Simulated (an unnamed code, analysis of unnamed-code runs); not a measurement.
# Charge state +1 of In_Si in SiC (F-43m), part 2 of 2

Aim: the structure, spin and electronic states of In_Si in SiC (F-43m) with charge +1. The model is a cell of 54 host atoms with 1 Si taken out and 1 In put in.

unnamed code; plane-wave PAW DFT, PBE; relaxation and single points of a defect supercell at fixed charge in a uniform background.

So far: Starting point; Relaxation, PBE.

## (3) Single point

Level of this step: plane-wave PAW DFT, PBE; single point of a charged defect supercell on the structure relaxed with PBE; PAW set soft_1 (unnamed code).

The relaxed structure is kept and the sampling changed to a 2×2×2 shifted mesh. This run also reports how far each state near the gap is spread, and the spin density at the nuclei.

The sampling is now a 2×2×2 shifted mesh.

Contents of qp1_M2.point/input.yaml:

```yaml
crystal:
  checkpoint: "../qp1_M2.relax_smeared.run"
  host: checkpoint
total_charge: 1
basis:
  ecutwfc: 420
  xc_grid: 2
hamiltonian:
  xc: pbe
  pseudopotentials: { kind: paw, paw: { folder: soft_1 } }
kpoints:
  mp_grid: { grid: [2, 2, 2], shift: [0.5, 0.5, 0.5] }
magnetization:
  spin_polarized: true
  initial_magnetization: 2
  spin_locking: { lock_magnetization: hard }
scf:
  occupations: { method: fermi_dirac, width: 0.01 }
  max_iter: 60
output:
  forces: true
  eigenvalues: true
  charged_corrections:
    epsilon: 7.06
    static_epsilon: 10.43
    defect_position: [0.333333, 0.666667, 0.666667]
  eigenstates: { localisation: true }
  populations: true
  efg: {}
  band_densities: [{ bands: [v1, v1] }, { bands: [c1, c1] }]
  write_density: true
  write_potential: true
  volumetric_format: npy
checkpoint:
  read: "../qp1_M2.relax_smeared.run"
  write: "../qp1_M2.point.run"
  compress: false
  write_wavefunctions: false
  write_every: 100000
```

Launch:

```
$ dft run input.yaml --threads 4 --pin off --max-ram 7536MiB --backend cpu --events-out ev --progress --plain --runs-dir out
```

Numbers of over 12 decimals in the logs are rounded to 6 here.

What it wrote:

```text
[...]
crystal.checkpoint: the structure is that of <dir>, a `relax` run, at its step 21: its result, under pbe at a charge of 1 e; 54 atoms read, 0 with a starting moment; crystal.structure_sha256 for this input is
In: output.efg is read without spin–orbit coupling, which moves field gradients at and beside such atoms by some per cent and up to a factor of two; PAW files take it under magnetization.noncollinear and magnetization.spin_orbit
[...]
Crystal: 54 atoms, lattice volume = 566.950 Å³
Basis set: ecut = 420 eV, 11017 PW (Γ), exchange–correlation on 128×128×128 points (8 copies of the dense FFT grid, shifted against one another)
Bands: 167, of which v1, the nominal top of the filled ones, is band 112 counted from 1 (111 counted from 0)
Symmetry: 1 space group operations
[...]
k-points: 4 of 8 (time reversal used)
[...]
Stability of the state it starts from, as read at its close in the collinear treatment: not read negative (Ritz values of 1 − χ₀K, real part plus size of imaginary part, from 0.69 to 1.3, by its mixing steps under no symmetry); [...]
Starting moments: Σ|m| = 2 μB on 54 of 54 sites; this step starts from the density that it was given
[...]
iter 1 solved again at ethr=4.91e-4 eV; its pass at ethr=3.10e-3 eV (dr2=1.10e0 eV) is discarded
[...]
SCF iter   9: F=-28920.397807 eV  HF=-28920.397807 eV  |F-HF|=1.04e-9  |Δ(HF+E_count)|=   3.08e-8  Δρ=4.55e-7 (↑4.55e-7 ↓4.46e-7)  dr2=4.12e-9  dr2_m=1.90e-10  M=2.000 μB ∫|m|=2.077 μB  ethr=1.58e-11  ⟨swp⟩=8.0  Hψ=6648  notcnv=0
SCF 1 converged in 9 iterations: F = -28920.397807 eV  dr2 = 4.12e-9
[...]
SCF converged after 9 iterations
[...]
Magnetization: 2.0000 μB (113.0000 up, 111.0000 down)
Absolute magnetization: 2.0817 μB (∫|ρ↑−ρ↓|, with the PAW one-centre terms)
[...]
Per-site moments (μB) at R_I (Å): [(9.394743728601012e-5, 0.781475), (0.00769395, 0.779885), (0.000110392, 0.781681), [... 51 left out ...]
Free energy (F): -28920.397807 eV
[...]
Internal energy: -28920.397803 eV  (E = F + TS)
E sigma→0 (E₀):  -28920.397805 eV
Entropy (-TS):   -0.000004 eV (-0.000 meV/atom)
Fermi energy:    9.626876 (↑ 10.562339, ↓ 9.506591) eV
[...]
--- Forces (eV/Å), atoms counted from 1 ---
  atom   1  Si    -0.06671485    -0.02472511     0.02774225
  atom   2  C      0.02271540     0.01769923    -0.02816597
  [... 15 atoms left out ...]
  atom  18  C     -0.36868706     0.00648940     0.38633635
  [... 2 atoms left out ...]
  atom  21  Si     0.50660295     0.01890808    -0.02925695
  [... 8 atoms left out ...]
  atom  30  C      0.01080478    -0.37012181     0.38772322
  [... 2 atoms left out ...]
  atom  33  Si     0.00548906     0.00559432    -0.42180400
  atom  34  C     -0.33671890    -0.33982015     0.29146148
  atom  35  In     0.43723908     0.44153492    -0.45080370
  atom  36  C     -0.34373949    -0.34371348    -0.01869101
  [... 10 atoms left out ...]
  atom  47  Si     0.08424187     0.06424540    -0.25747231
  [... 3 atoms left out ...]
  atom  51  Si     0.01944772     0.51054820    -0.02995964
  [... 1 atom left out ...]
  atom  53  Si     0.26925736     0.05368801    -0.10683182
  [... 1 atom left out ...]
  max |Σ_I F_I| component: 1.46e-6 eV/Å
--- PAW observables at the nuclei: V_zz in 10²¹ V/m², potentials from the cell's mean, atoms counted from 1 ---
  [... 34 lines on atoms farther from the defect left out ...]
  atom  18  C  V_zz =    +1.934010   η = 0.0677   by run symmetry: allowed
            electrostatic potential = -418.633397 V   contact ρ = 868.732912 e/Å³   contact ρ_s (e/Å³): all electrons +0.139467, valence +0.305496
  [... 4 lines on atoms farther from the defect left out ...]
  atom  21  Si V_zz =    -0.822145   η = 0.5837   by run symmetry: allowed
[...]
atom  30  C  V_zz =    +1.935989   η = 0.0671   by run symmetry: allowed
[...]
atom  33  Si V_zz =    -0.701793   η = 0.8764   by run symmetry: allowed
[...]
atom  34  C  V_zz =    +1.365038   η = 0.0113   by run symmetry: allowed
[...]
atom  35  In V_zz =    -5.721152   η = 0.0613   by run symmetry: allowed
[...]
atom  36  C  V_zz =    +2.029959   η = 0.0388   by run symmetry: allowed
[...]
atom  47  Si V_zz =    +1.004428   η = 0.9686   by run symmetry: allowed
[...]
atom  51  Si V_zz =    -0.821799   η = 0.5932   by run symmetry: allowed
[...]
atom  53  Si V_zz =    +0.965004   η = 0.8988   by run symmetry: allowed
[...]
--- Charged-cell corrections in eV (Makov–Payne, q = +1.000 e, ε = 7.060 of the electrons, 10.430 with the ions) ---
[...]
E_corr1          = +0.355884  (monopole, q²α_M/2εL)
  F Makov-Payne    = n/a  (the rows are of the electrons' constant alone; dft place-levels tells what screens the charge)
[...]
--- Band table (eV; the first three rows and the last of 8) ---
[...]
[... further k-points left out ...]
--- Löwdin populations: 54 sites ---
  site symbol       q [e]    m [muB]
     0     Si      2.9909    -0.0013
     1      C      4.9045     0.0127
  [... 15 atoms left out ...]
    17      C      4.8512     0.2829
  [... 2 atoms left out ...]
    20     Si      2.9767    -0.0045
  [... 8 atoms left out ...]
    29      C      4.8510     0.2832
  [... 2 atoms left out ...]
    32     Si      2.9759    -0.0031
    33      C      4.8888     0.2145
    34     In     12.2223     0.1276
    35      C      4.8530     0.2724
  [... 10 atoms left out ...]
    46     Si      2.9841    -0.0074
  [... 3 atoms left out ...]
    50     Si      2.9766    -0.0045
  [... 1 atom left out ...]
    52     Si      2.9827    -0.0051
  [... 1 atom left out ...]
  spilling = 0.008961 (of n_electrons = 224.000000)
--- Band densities, each state counted as filled ---
  window                                       electrons  max residual (eV)  cut levels
  bands: [v1, v1]                    1.000000 + 1.000000             5.0e-4           0
  bands: [c1, c1]                    1.000000 + 1.000000             2.8e-4           0
```

It took 77 s on 4 threads of Arm Neoverse V1, shared host; peak memory 2.2 GiB; 4.8 min of CPU time.

Under PBE at a 2×2×2 shifted mesh the largest force component on this structure is 0.51 eV/Å, so it isn't at rest in these settings.

States next to the filling edge at the first k-point, on the run's own zero (eigenstates.tsv). The participation number counts the atoms that a state is spread over, of 54; bands count from 0.

| spin | band | energy (eV) | occupation | participation | largest share on | share |
| --- | --- | --- | --- | --- | --- | --- |
| down | 105 | 8.715 | 1.00 | 36.5 | C14 | 0.05 |
| down | 106 | 8.844 | 1.00 | 34.8 | C12 | 0.06 |
| down | 107 | 8.874 | 1.00 | 34.5 | C16 | 0.05 |
| down | 108 | 9.221 | 1.00 | 31.2 | C10 | 0.06 |
| down | 109 | 9.251 | 1.00 | 31.7 | C10 | 0.06 |
| down | 110 | 9.410 | 1.00 | 9.3 | C36 | 0.27 |
| down | 111 | 9.789 | 0.00 | 13.1 | C34 | 0.19 |
| down | 112 | 9.965 | 0.00 | 10.0 | C30 | 0.19 |
| down | 113 | 12.053 | 0.00 | 49.6 | Si37 | 0.03 |
| down | 114 | 12.099 | 0.00 | 48.7 | Si9 | 0.03 |
| down | 115 | 12.100 | 0.00 | 49.3 | Si9 | 0.03 |
| up | 107 | 8.811 | 1.00 | 33.4 | C16 | 0.06 |
| up | 108 | 9.095 | 1.00 | 14.4 | C36 | 0.20 |
| up | 109 | 9.134 | 1.00 | 33.0 | C10 | 0.06 |
| up | 110 | 9.165 | 1.00 | 29.2 | C10 | 0.07 |
| up | 111 | 9.533 | 1.00 | 20.2 | C34 | 0.14 |
| up | 112 | 9.643 | 1.00 | 14.9 | C30 | 0.15 |
| up | 113 | 12.027 | 0.00 | 49.7 | Si37 | 0.03 |
| up | 114 | 12.086 | 0.00 | 48.8 | Si9 | 0.03 |
| up | 115 | 12.088 | 0.00 | 49.4 | Si9 | 0.03 |
| up | 116 | 12.752 | 0.00 | 47.8 | Si17 | 0.04 |
| up | 117 | 12.795 | 0.00 | 48.8 | Si23 | 0.03 |

Under PBE at the first k-point of a 2×2×2 shifted mesh, the highest filled state is spin up, spread over 15 of 54 atoms, and the lowest empty one, 0.15 eV above it, is spin down, spread over 13 of 54 atoms.

Valence electrons by atom (Löwdin), nearest atoms first, with the excess over far atoms of the same element, which can also hold differences between inequivalent host sites (the log counts sites from 0):

| atom | distance from the centre (Å) | electrons | excess |
| --- | --- | --- | --- |
| In35 | 0.01 | 12.222 | - |
| C34 | 2.10 | 4.889 | -0.007 |
| C30 | 2.16 | 4.851 | -0.045 |
| C36 | 2.16 | 4.853 | -0.043 |
| C18 | 2.17 | 4.851 | -0.045 |
| Si51 | 3.12 | 2.977 | -0.012 |
| Si47 | 3.12 | 2.984 | -0.005 |
| Si53 | 3.12 | 2.983 | -0.006 |

The largest moments in the atoms' spheres: C30 0.16, C18 0.16, C36 0.15, C34 0.13, C42 0.08, C24 0.08 μB.

Contact couplings A = (2/3) μ0 ge μB gN μN ρs / (2S h), for each element's most abundant magnetic isotope:

| atom | isotope | distance from the centre (Å) | contact spin density (e/Å³) | A (MHz) |
| --- | --- | --- | --- | --- |
| In35 | 115In | 0.01 | -2.27 | -165.5 |
| C30 | 13C | 2.16 | 0.140 | 11.6 |
| C18 | 13C | 2.17 | 0.139 | 11.6 |
| C36 | 13C | 2.16 | 0.126 | 10.5 |
| Si47 | 29Si | 3.12 | -0.120 | 7.9 |
| Si5 | 29Si | 3.14 | -0.120 | 7.9 |
| Si25 | 29Si | 3.13 | -0.118 | 7.8 |
| Si13 | 29Si | 3.14 | -0.118 | 7.8 |
| Si41 | 29Si | 5.36 | -0.101 | 6.6 |
| Si53 | 29Si | 3.12 | -0.0999 | 6.6 |

Spin density in the ac plane at fractional y = 0.667, through the centre, with atoms of Si and In within 0.45 Å of it.

Ten even steps from '0' (-0.14 × 1e-2 e/Å³) to '9' (4.82 × 1e-2 e/Å³), each cell a mean:
```
00000000000000000000000000
10000000000000000000000000
21000000100111000000000001
32232111233122100111110012
32476321257622200132232001
11499412237952110134233200
00157413533762000023223310
00013314872342000012111210
00001112574221000000000000
00000011222221000000000000
00000001122221000000000000
00000000136631000000000000
00000000026852000000000000
00000000012442000000000000
00000000001122100000000000
00000000001122210000000000
00000000000011100000000000
00000000011000000011000000
00000000012100000132100000
00000000012320000133200000
00000000012221000122211000
00000000023311000001133200
00000000012321000000133310
00000000001111000000012100
```
Columns run along a (9.3 Å), rows up along c (9.3 Å). Atoms in or near the plane, at fractional coordinates: Si at (0.00, 0.00), Si at (0.00, 0.33), Si at (0.00, 0.66), Si at (0.33, 0.00), Si at (0.33, 0.33), In at (0.33, 0.67), Si at (0.67, 0.00), Si at (0.67, 0.33), Si at (0.67, 0.66).

Electrostatic potential energy in the ac plane at fractional y = 0.667, through the centre, with atoms of Si and In within 0.45 Å of it. With pseudopotentials it is smooth inside the atoms' cores, unlike the true potential.

Ten even steps from '_' (-26 eV) to '@' (11 eV), each cell a mean:
```
--..::%%@@@@%%::..--__==%%@@@@**..--::__**@@@@%%==..
....==##@@@@@@##==....++%%@@@@@@**::__..**@@@@@@%%++
######%%@@@@@@@@%%####%%@@@@@@@@@@%%####%%@@@@@@@@@@
@@%%%%@@@@@@@@@@@@@@%%%%%%@@@@@@@@@@%%%%%%@@@@@@@@@@
%%####%%@@%%####%%@@@@####%%@@%%%%@@%%****%%@@%%%%%%
**%%##%%@@##==::::++%%%%##%%%%++--++####++##%%**====
..==%%@@@@##::______==%%@@@@##::__..::**%%%%%%++__..
++..++@@@@%%--________++@@@@%%--..**--::##@@@@**..==
==..::%%@@@@**..______--##@@@@**..----__++@@@@%%--..
..__--##@@@@@@**::____--##@@@@@@**::....++%%@@@@%%==
##**##%%@@@@@@@@##++==**%%@@@@@@@@%%****##@@@@@@@@%%
@@%%%%%%@@@@@@@@@@@@%%%%@@@@@@@@@@@@%%%%%%@@@@@@@@@@
@@%%****%%@@%%%%%%@@%%%%%%@@@@%%%%@@%%****%%@@%%%%%%
**##**++##%%**--==##%%####%%%%++--++####++##%%##==--
..==####%%%%--__..::**####%%##::__..--##%%%%%%++__..
**..++%%@@%%==..++==..##%%@@%%::::**::--%%@@@@**..==
==..::##@@@@##::::==__==%%@@@@**..==--__**@@@@%%==..
....--##@@@@@@##--..__==%%@@@@@@**::__..**@@@@@@%%==
##**##%%@@@@@@@@%%****##@@@@@@@@@@%%****%%@@@@@@@@@@
@@%%%%%%@@@@@@@@@@@@%%%%@@@@@@@@@@@@%%%%%%@@@@@@@@@@
@@%%****%%@@%%%%%%@@##**##@@@@%%%%@@%%****%%@@%%%%%%
**##**++##%%++::--**##****%%##==--++####++##%%**----
..==##%%%%%%--__....++%%%%%%##..__..::##%%%%%%==__..
**..++%%@@%%==..**++..**@@@@%%::::##::::%%@@@@**..++
```
Columns run along a (9.3 Å; values clipped at the 3rd and 97th percentile), rows up along c (9.3 Å). Atoms in or near the plane, at fractional coordinates: Si at (0.00, 0.00), Si at (0.00, 0.33), Si at (0.00, 0.66), Si at (0.33, 0.00), Si at (0.33, 0.33), In at (0.33, 0.67), Si at (0.67, 0.00), Si at (0.67, 0.33), Si at (0.67, 0.66).

Valence density in the ac plane at fractional y = 0.667, through the centre, with atoms of Si and In within 0.45 Å of it. It is the smooth field of the valence electrons, not physical close to the nuclei.

Ten steps, logarithmic in the rise over the least value, from '_' (0.10 × 1e0 e/Å³) to '@' (8.93 × 1e0 e/Å³), each cell a mean:
```
....::::....::::....::::::....::::....::::....::::::
----::..______..::------::____..::------::..____..::
--==--::..______::--====::..____..--====--..____..::
--====--::..__....--======::..__..::======--..__..::
--======--::::::::::--======--::::::========--::::::
--======----++****==--========--::--====++====--::::
--====------**%%@@##++------==--::::--==========--::
..::--::::::++%%@@@@##==::::----::..::----------::..
....::::....--##@@@@%%++::....::::....::::::::::::..
----::::____..==**####++::____..::::----::..____..::
--==--::..____..--==++==::..____..--====--::______::
--====--::..____::------::..____..::======--..____..
--========::::..::--====----::..::--========--::..::
--====++====--::::--========--::::--====++====--::::
::==========--::::--==========--::::--==========--..
..::----------::....------------::..::------------..
....::::..::::::....::::::::::::::....::::::..::::::
----::::..__..::::----::::..__..::::----::..____..::
--==--::..____..::--==--::..____..--====--::______::
--====--::..__..::--====--::..__..::======--..____..
--========--::::::--==++==--::..::--====++==--::..::
--====++====--::::--==++++==----::--====++====--::::
::==========--::::--==========--::::--==========--..
..::----------::....------------....::----------::..
```
Columns run along a (9.3 Å), rows up along c (9.3 Å). Atoms in or near the plane, at fractional coordinates: Si at (0.00, 0.00), Si at (0.00, 0.33), Si at (0.00, 0.66), Si at (0.33, 0.00), Si at (0.33, 0.33), In at (0.33, 0.67), Si at (0.67, 0.00), Si at (0.67, 0.33), Si at (0.67, 0.66).

From the caveats of place-levels on the PBE run of this state at a 2×2×2 shifted mesh, each cut to its opening words:

- charge +1 (2 μB): it parts from the run at its places by a charge that spreads by about 1.5 Å along one vector (1.3 Å or more is wide), by its potential at epsilon 7.06, taken [...]
- charge +1 (2 μB): the host's ions (past the first shell or, of a walk that freed a part, those that it held) aren't shown at rest: they stand up to 0.041 Å off their sites, 1.80 [...]
- charge +1 (2 μB): its moments are held at its close (magnetization.spin_locking), by a field of 0.016 eV a Bohr magneton, and its energy and levels are of the state that this [...]

## (4) What came out

| Quantity | Value |
| --- | --- |
| charge | +1 |
| total moment | 2.00 μB, locked in the input |
| energy over the lowest state of this charge, uncorrected | 0.06 eV |
| energy gained in the first finished relaxation of this state as set up | 4.20 eV, from the randomly displaced start |
| largest displacement from the ideal sites | 0.27 Å |
| neighbours of In35 | C 2.09, C 2.17, C 2.17, C 2.17, Si 3.12, Si 3.12, Si 3.12, Si 3.13, Si 3.13, Si 3.13, Si 3.13, Si 3.13, Si 3.13, Si 3.14 Å |
| move of In35 off its site | 0.01 Å |
| highest filled state at the first k-point | spin up, spread over 15 of 54 atoms |
| lowest empty state at the first k-point | 0.15 eV above it, spin down, spread over 13 of 54 atoms |
| largest moment in an atom's sphere | 0.16 μB on C30; 2 others come within a tenth of that |

**Reading.** At charge +1 the cell relaxes by 4.20 eV from its start (a figure that depends in part on that start) in its first finished relaxation; after the last one (PBE) atoms stand up to 0.27 Å from the ideal sites; at the first k-point the highest filled state is spread over 15 of 54 atoms and the lowest empty one lies 0.15 eV above it. place-levels (PBE) holds charge +1 at 0 μB (lowest) and 2 μB (0.08 eV over the lowest), and puts (+1/0) at 0.00 eV (with band filling) above the valence top, with a gap of 1.37 eV. Another run of this charge, with another spin or start, lies 0.06 eV lower under PBE at a 2×2×2 shifted mesh, a margin that sampling or further relaxation can turn. The energy fell by 4.201 eV from the randomly displaced start; against the sites as typed, C36 ends farthest off, by 0.27 Å, once the mean shift is taken out. Under PBE the spin or a carrier reads as spread out; as far as it is, those hyperfine couplings shrink as the cell grows and aren't those of a centre alone. What this leaves open: PBE makes the gap too small and tends to spread out bound carriers; spin–orbit coupling, which can matter with heavy atoms, is left out; force components of up to 0.51 eV/Å remain in a run at the final settings.

[Logs are printed without paths, hosts, clocks, repeated set-up lines and the standing remarks that a program may print on its own settings, such as how far it seeks lower states.]

[Hosts, paths, dates, database ids (printed as entryN), source tags and the programs' standing remarks are cut or masked in the printed files.]

[A defect's name tells the site on which it was built; relaxed atoms can leave that site.]

[For some hosts the program warned that the k-mesh of the response run may be too coarse for force constants and the static dielectric constant; such warnings are not shown here.]
